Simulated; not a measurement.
# Charge state 0 of V_H (site 1) in BeH2 (Ibam), part 2 of 2

How does the lattice of BeH2 (Ibam) respond to V_H (site 1) at charge 0, and which states lie at the filling edge? The model is a cell of 72 host atoms with 1 H taken out.

Plane-wave PAW DFT, r2SCAN; relaxation and single points of a defect supercell.

So far: The starting structure; Relaxing the atoms, r2SCAN.

**3. Single point on the relaxed structure**

Level of this step: plane-wave PAW DFT, r2SCAN; single point of a neutral defect supercell on the structure relaxed with r2SCAN.

This run also reports how far each state near the gap is spread, and the spin density at the nuclei.

The input, q0_M1.point/input.yaml:

```yaml
crystal:
  checkpoint: "../q0_M1.relax_smeared.run"
  host: checkpoint
basis:
  ecutwfc: 500
  xc_grid: 2
hamiltonian:
  xc: r2scan
kpoints:
  mp_grid: { grid: [1, 1, 1] }
magnetization:
  spin_polarized: true
  initial_magnetization: 1
  spin_locking: { lock_magnetization: hard }
scf:
  occupations: { method: fermi_dirac, width: 0.01 }
  max_iter: 60
output:
  forces: true
  eigenvalues: true
  charged_corrections:
    epsilon: [3.63, 3.74, 3.59]
    static_epsilon: [4.37, 5.16, 5.26]
    defect_position: [0.757449, 0.394392, 0.330852]
  eigenstates: { localisation: true }
  populations: true
  efg: {}
  band_densities: [{ bands: [v1, v1] }, { bands: [c1, c1] }]
  write_density: true
  write_potential: true
  volumetric_format: npy
checkpoint:
  read: "../q0_M1.relax_smeared.run"
  write: "../q0_M1.point.run"
  compress: false
  write_wavefunctions: false
  write_every: 100000
```

The run is started by

```console
dft run input.yaml --threads 4 --pin off --max-ram 7536MiB --backend cpu --events-out ev --progress --plain --runs-dir out
```

Numbers of over 12 decimals in the logs are rounded to 6 here.

Output:

```text
[...]
crystal.checkpoint: the structure is that of <dir>, a `relax` run, at its step 5: its result, under r2scan at a charge of 0 e; 71 atoms read, 0 with a starting moment; crystal.structure_sha256 for this input is
[...]
Crystal: 71 atoms, lattice volume = 560.783 Å³
Basis set: ecut = 500 eV, 14213 PW (Γ), exchange–correlation on 180×128×144 points (8 copies of the dense FFT grid, shifted against one another)
Bands: 119, of which v1, the nominal top of the filled ones, is band 48 counted from 1 (47 counted from 0)
Symmetry: 1 space group operations
[...]
k-points: 1
[...]
Stability of the state it starts from, as read at its close in the collinear treatment: not read, because the mixer in use, unlike msr1, does not test its closes by its own steps (another_mixer); its run was given moments
Starting moments: Σ|m| = 1 μB on 71 of 71 sites; this step starts from the density that it was given
[...]
SCF iter   1: F=—  HF=-2993.501846 eV  |F-HF|=—  |Δ(HF+E_count)|=         —  Δρ=8.11e-7 (↑8.09e-7 ↓8.11e-7)  dr2=9.69e-9  dr2_τ=1.00e-10  dr2_m=2.65e-12  M=1.000 μB ∫|m|=1.084 μB  β_m=1.20  ethr=3.23e-11  ⟨swp⟩=3.5  Hψ=507  notcnv=0
[...]
SCF iter   2: F=-2993.501846 eV  HF=-2993.501846 eV  |F-HF|=7.73e-9  |Δ(HF+E_count)|=   6.05e-9  Δρ=6.06e-7 (↑6.06e-7 ↓6.05e-7)  dr2=5.50e-9  dr2_τ=5.56e-11  dr2_m=2.97e-13  M=1.000 μB ∫|m|=1.084 μB  ethr=1.02e-11  ⟨swp⟩=5.0  Hψ=626  notcnv=0
SCF 1 converged in 2 iterations: F = -2993.501846 eV  dr2 = 5.50e-9
[...]
this state was not tested for a lower state beside it, because the mixer in use, unlike msr1, does not test its closes by its own steps (another_mixer; see scf.mixing.algorithm and scf.lower_state_search)
SCF converged after 2 iterations
Magnetization: 1.0000 μB (48.0000 up, 47.0000 down)
Absolute magnetization: 1.0846 μB (∫|ρ↑−ρ↓|, with the PAW one-centre terms)
[...]
Per-site moments (μB) at R_I (Å): [(0.000938324, 0.587939), (0.000226837, 0.588432), (0.000119289, 0.587371), [... 68 left out ...]
Free energy (F): -2993.501846 eV
[...]
Internal energy: -2993.501846 eV  (E = F + TS)
E sigma→0 (E₀):  -2993.501846 eV
Fermi energy:    1.725626 (↑ 2.389528, ↓ 0.462807) eV
[...]
--- Forces (eV/Å), atoms counted from 1 ---
  atom   1  Be     0.00045611     0.00004896    -0.00004210
  atom   2  Be     0.00067296     0.00049234     0.00015454
  [... 1 atom left out ...]
  atom   4  Be    -0.00100885    -0.00049540    -0.00039719
  [... 7 atoms left out ...]
  atom  12  Be     0.00316501     0.00322161     0.00376514
  [... 19 atoms left out ...]
  atom  32  H      0.00069431    -0.00106599     0.00002037
  [... 6 atoms left out ...]
  atom  39  H     -0.00030686    -0.00038610    -0.00122034
  [... 6 atoms left out ...]
  atom  46  H      0.00162022     0.00028680    -0.00044653
  [... 1 atom left out ...]
  atom  48  H     -0.00084702     0.00112131    -0.00085122
  [... 3 atoms left out ...]
  atom  52  H      0.00021720     0.00084424    -0.00187541
  [... 7 atoms left out ...]
  atom  60  H     -0.00131355    -0.00035990     0.00143366
  [... 7 atoms left out ...]
  atom  68  H     -0.00072200    -0.00067460     0.00056312
  [... 1 atom left out ...]
  atom  70  H     -0.00008389     0.00011134     0.00031258
  [... 1 atom left out ...]
  max |Σ_I F_I| component: 7.91e-4 eV/Å
--- PAW observables at the nuclei: V_zz in 10²¹ V/m², potentials from the cell's mean, atoms counted from 1 ---
  [... 6 lines on atoms farther from the defect left out ...]
  atom   4  Be V_zz =    +0.236082   η = 0.2298   by run symmetry: allowed
            electrostatic potential = -235.231936 V   contact ρ = 237.848733 e/Å³   contact ρ_s (e/Å³): all electrons +0.465112, valence +0.537620
  [... 14 lines on atoms farther from the defect left out ...]
  atom  12  Be V_zz =    +0.261444   η = 0.2253   by run symmetry: allowed
[...]
atom  32  H  V_zz =    +1.262698   η = 0.4476   by run symmetry: allowed
[...]
atom  39  H  V_zz =    +1.286341   η = 0.4741   by run symmetry: allowed
[...]
atom  46  H  V_zz =    +1.486216   η = 0.3321   by run symmetry: allowed
[...]
atom  48  H  V_zz =    +1.466365   η = 0.3502   by run symmetry: allowed
[...]
atom  52  H  V_zz =    +1.549515   η = 0.3037   by run symmetry: allowed
[...]
atom  60  H  V_zz =    +1.258427   η = 0.4936   by run symmetry: allowed
[...]
atom  68  H  V_zz =    +1.382148   η = 0.4045   by run symmetry: allowed
[...]
atom  70  H  V_zz =    +1.328356   η = 0.4099   by run symmetry: allowed
[...]
--- Band table (eV) ---
[...]
--- Löwdin populations: 71 sites ---
  site symbol       q [e]    m [muB]
     0     Be      0.5430     0.0022
     1     Be      0.5410    -0.0002
  [... 1 atom left out ...]
     3     Be      0.7085     0.2221
  [... 7 atoms left out ...]
    11     Be      0.6929     0.2259
  [... 19 atoms left out ...]
    31      H      1.6134    -0.0030
  [... 6 atoms left out ...]
    38      H      1.6174     0.0176
  [... 6 atoms left out ...]
    45      H      1.6359     0.0003
  [... 1 atom left out ...]
    47      H      1.6392     0.0092
  [... 3 atoms left out ...]
    51      H      1.6395     0.0089
  [... 7 atoms left out ...]
    59      H      1.6222     0.0477
  [... 7 atoms left out ...]
    67      H      1.6264     0.0156
  [... 1 atom left out ...]
    69      H      1.6214     0.0004
  [... 1 atom left out ...]
  spilling = 0.056714 (of n_electrons = 95.000000)
--- Band densities, each state counted as filled ---
  window                                       electrons  max residual (eV)  cut levels
  bands: [v1, v1]                    1.000000 + 1.000000             4.1e-5           0
  bands: [c1, c1]                    1.000000 + 1.000000             1.5e-5           0
```

Wall time 10 s (4 threads of Intel Xeon 6975P-C (Granite Rapids), shared host); peak memory 1.3 GiB.

From eigenstates.tsv, first k-point; energies on the run's zero. The participation number counts the atoms that a state is spread over, of 71; bands count from 0.

```csv
spin,band,energy (eV),occupation,participation,largest share on,share
down,41,-2.459,1.00,26.5,H48,0.10
down,42,-2.422,1.00,37.5,H66,0.06
down,43,-2.326,1.00,22.7,H34,0.08
down,44,-2.312,1.00,35.2,H52,0.05
down,45,-2.298,1.00,32.3,H63,0.06
down,46,-1.941,1.00,59.1,H70,0.03
down,47,2.867,0.00,8.0,Be12,0.24
down,48,4.222,0.00,62.9,H49,0.02
down,49,4.742,0.00,63.0,H32,0.03
down,50,5.022,0.00,54.6,H42,0.03
down,51,5.191,0.00,63.3,H48,0.03
up,42,-2.440,1.00,36.1,H37,0.06
up,43,-2.335,1.00,25.0,H34,0.07
up,44,-2.331,1.00,33.5,H45,0.05
up,45,-2.307,1.00,29.7,H63,0.07
up,46,-1.960,1.00,57.9,H70,0.04
up,47,0.585,1.00,5.5,Be12,0.30
up,48,4.194,0.00,63.1,H42,0.02
up,49,4.703,0.00,65.5,H32,0.02
up,50,4.997,0.00,55.6,H47,0.03
up,51,5.147,0.00,62.5,H48,0.03
up,52,5.199,0.00,54.3,Be4,0.03
```

Under r2SCAN at the zone centre alone, the highest filled state is spin up, spread over 6 of 71 atoms, and the lowest empty one, 2.28 eV above it, is spin down, spread over 8 of 71 atoms.

Löwdin populations of the atoms near the centre, and their excess over far atoms of the same element, which can also hold differences between inequivalent host sites (the log counts sites from 0):

```csv
atom,distance from the centre (Å),electrons,excess
Be12,1.40,0.693,0.158
Be4,1.46,0.709,0.174
H52,2.10,1.640,0.013
H32,2.12,1.613,-0.014
H39,2.30,1.617,-0.010
H68,2.33,1.626,-0.001
H48,2.38,1.639,0.012
H60,2.53,1.622,-0.005
```

The largest moments in the atoms' spheres: Be4 0.04, Be12 0.04, H60 0.01, H39 0.00, H68 0.00, H43 0.00 μB.

Contact couplings A = (2/3) μ0 ge μB gN μN ρs / (2S h), for each element's most abundant magnetic isotope:

```csv
atom,isotope,distance from the centre (Å),contact spin density (e/Å³),A (MHz)
Be12,9Be,1.40,0.521,-48.5
Be4,9Be,1.46,0.465,-43.3
H60,1H,2.53,0.0648,42.9
H32,1H,2.12,-0.0218,-14.5
H43,1H,4.29,0.0177,11.7
H39,1H,2.30,0.0169,11.2
H35,1H,3.34,0.0166,11.0
H70,1H,2.71,0.0143,9.5
H68,1H,2.33,0.0139,9.2
H66,1H,4.24,0.0134,8.8
```

Spin density in the ab plane at fractional z = 0.331, through the centre, with atoms of Be and H within 0.45 Å of it.

Ten even steps from '0' (0.00 e/Å³) to '9' (0.18 e/Å³), each cell a mean:
```
000000000000000000000000000000000
000000000000000000000000000000000
000000000000000000000000000000000
000000000000000000000000000000000
000000000000000000000000000000000
000000000000000000000000000000000
000000000000000000000000000000000
000000000000000000000000000000000
000000000000000000000000000000000
000000000000000000000000000000000
000000000000000000000000000000000
000000000000000000000111100000000
000000000000000000000123321000000
000000000000000000000134542100000
000000000000000000000135765210000
000000000000000000000024897420000
000000000000000000000013699631000
000000000000000000000001368741000
000000000000000000000000013321000
000000000000000000000000000000000
000000000000000000000000000000000
000000000000000000000000000000000
000000000000000000000000000000000
000000000000000000000000000000000
```
Columns run along a (11.8 Å), rows up along b (8.7 Å). Atoms in or near the plane, at fractional coordinates: Be at (0.13, 0.62), Be at (0.62, 0.13), Be at (0.78, 0.22), Be at (0.39, 0.61), Be at (0.98, 0.53), H at (0.02, 0.83), H at (0.52, 0.99), H at (0.55, 0.46), H at (0.14, 0.51), H at (0.73, 0.92).

Valence density in the ab plane at fractional z = 0.331, through the centre, with atoms of Be and H within 0.45 Å of it. It is the smooth field of the valence electrons, not physical close to the nuclei.

Ten steps, logarithmic in the rise over the least value, from '0' (0.0 e/Å³) to '9' (1.1 e/Å³), each cell a mean:
```
555665434555445798643468875323556
666555433344333567642358997421345
777654433332211345432246898520135
788754333332100012221124677531024
689864334554210000111112455531013
468875434565420000000112234432112
356776545666642101111112222333322
456666655666653211111111122344444
566655677666665321111211112345555
678875678876566542111221101356665
678987678886567764211222100246665
578987667876556776421222210135665
566777545666545787632233321013456
666665433344333567643234443101346
676543322222211345543334554310135
577542111211000133443344555431013
456642101222100123344445566542101
135542001233211234444555566554200
012332101233332344555556655555320
111111111234444445566666666666431
222211233334556555556566556677643
344432244444567765455555555677754
456653345654568986544566544467765
556765445665457998644577754345665
```
Columns run along a (11.8 Å), rows up along b (8.7 Å). Atoms in or near the plane, at fractional coordinates: Be at (0.13, 0.62), Be at (0.62, 0.13), Be at (0.78, 0.22), Be at (0.39, 0.61), Be at (0.98, 0.53), H at (0.02, 0.83), H at (0.52, 0.99), H at (0.55, 0.46), H at (0.14, 0.51), H at (0.73, 0.92).

Electrostatic potential energy in the ab plane at fractional z = 0.331, through the centre, with atoms of Be and H within 0.45 Å of it. With pseudopotentials it is smooth inside the atoms' cores, unlike the true potential.

Ten even steps from '0' (-28 eV) to '9' (6 eV), each cell a mean:
```
668899999999999845899987589999987
656899999999999988999997038999998
766899999999999999999999527999998
866889999999999999999999988999999
976789999999999999999999999999999
998789998888999999999999999999999
998778898766899999999999999999999
997424788621479999999999999999889
888400378730048999999999999998777
688610057862027899999999999998633
057652147776446899999999999998610
016667667888877778999999999999730
005888888999999877999999999999973
546899999999999998999999999999997
878899999999999999999999999999999
988999999999999999999999888999999
999999999999999999999998766799999
999999999999999999988998731378999
999999999999999999876788730037999
999999999999988999862258862016899
999999999999988889861005887436899
999999999999988788984002788877899
899999999999988668997412689988888
788899999999998416999866789999988
```
Columns run along a (11.8 Å; values clipped at the 3rd and 97th percentile), rows up along b (8.7 Å). Atoms in or near the plane, at fractional coordinates: Be at (0.13, 0.62), Be at (0.62, 0.13), Be at (0.78, 0.22), Be at (0.39, 0.61), Be at (0.98, 0.53), H at (0.02, 0.83), H at (0.52, 0.99), H at (0.55, 0.46), H at (0.14, 0.51), H at (0.73, 0.92).

From the caveats of place-levels on the r2SCAN run of this state at the zone centre alone, each cut to its opening words:

- charge 0 (1 μB): its only k-point is the zone centre, where a defect's energies can be off by tenths of an eV or more
- charge 0 (1 μB): its displacements don't fall off away from the defect: farther atoms stand 0.021 Å off the host's places
- charge 0 (1 μB): flagged: stability check not made

**4. What came out**

```
charge                                                                 : 0
total moment                                                           : 1.00 μB, locked in the input
energy gained in the first finished relaxation of this state as set up : 0.31 eV, from the randomly displaced start
largest displacement from the ideal sites                              : 0.27 Å
atoms nearest to the centre                                            : Be 1.40, Be 1.46, H 2.10, H 2.12, H 2.30, H 2.33, H 2.38 Å
highest filled state at the first k-point                              : spin up, spread over 6 of 71 atoms
lowest empty state at the first k-point                                : 2.28 eV above it, spin down, spread over 8 of 71 atoms
largest contact hyperfine coupling                                     : -48 MHz (9Be, Be12)
```

In words: At charge 0 the cell relaxes by 0.31 eV from its start (a figure that depends in part on that start) in its first finished relaxation; after the last one (r2SCAN) atoms stand up to 0.27 Å from the ideal sites; at the first k-point the highest filled state is spread over 6 of 71 atoms and the lowest empty one lies 2.28 eV above it. place-levels (r2SCAN) holds charge 0 at 1 μB. The energy fell by 0.315 eV from the randomly displaced start; against the sites as typed, H52 ends farthest off, by 0.27 Å, once the mean shift is taken out. Keep in mind: sampling at the zone centre alone can move energies of charged and open-shell states by tenths of an eV or more in cells of this size; the images are only 8.2 Å apart; r2SCAN makes the gap too small and tends to spread out bound carriers.

[Logs are printed without paths, hosts, clocks, repeated set-up lines and the standing remarks that a program may print on its own settings, such as how far it seeks lower states.]

[Hosts, paths, dates, database ids (printed as entryN), source tags and the programs' standing remarks are cut or masked in the printed files.]

[A defect's name tells the site on which it was built; relaxed atoms can leave that site.]

[For some hosts the program warned that the k-mesh of the response run may be too coarse for force constants and the static dielectric constant; such warnings are not shown here.]
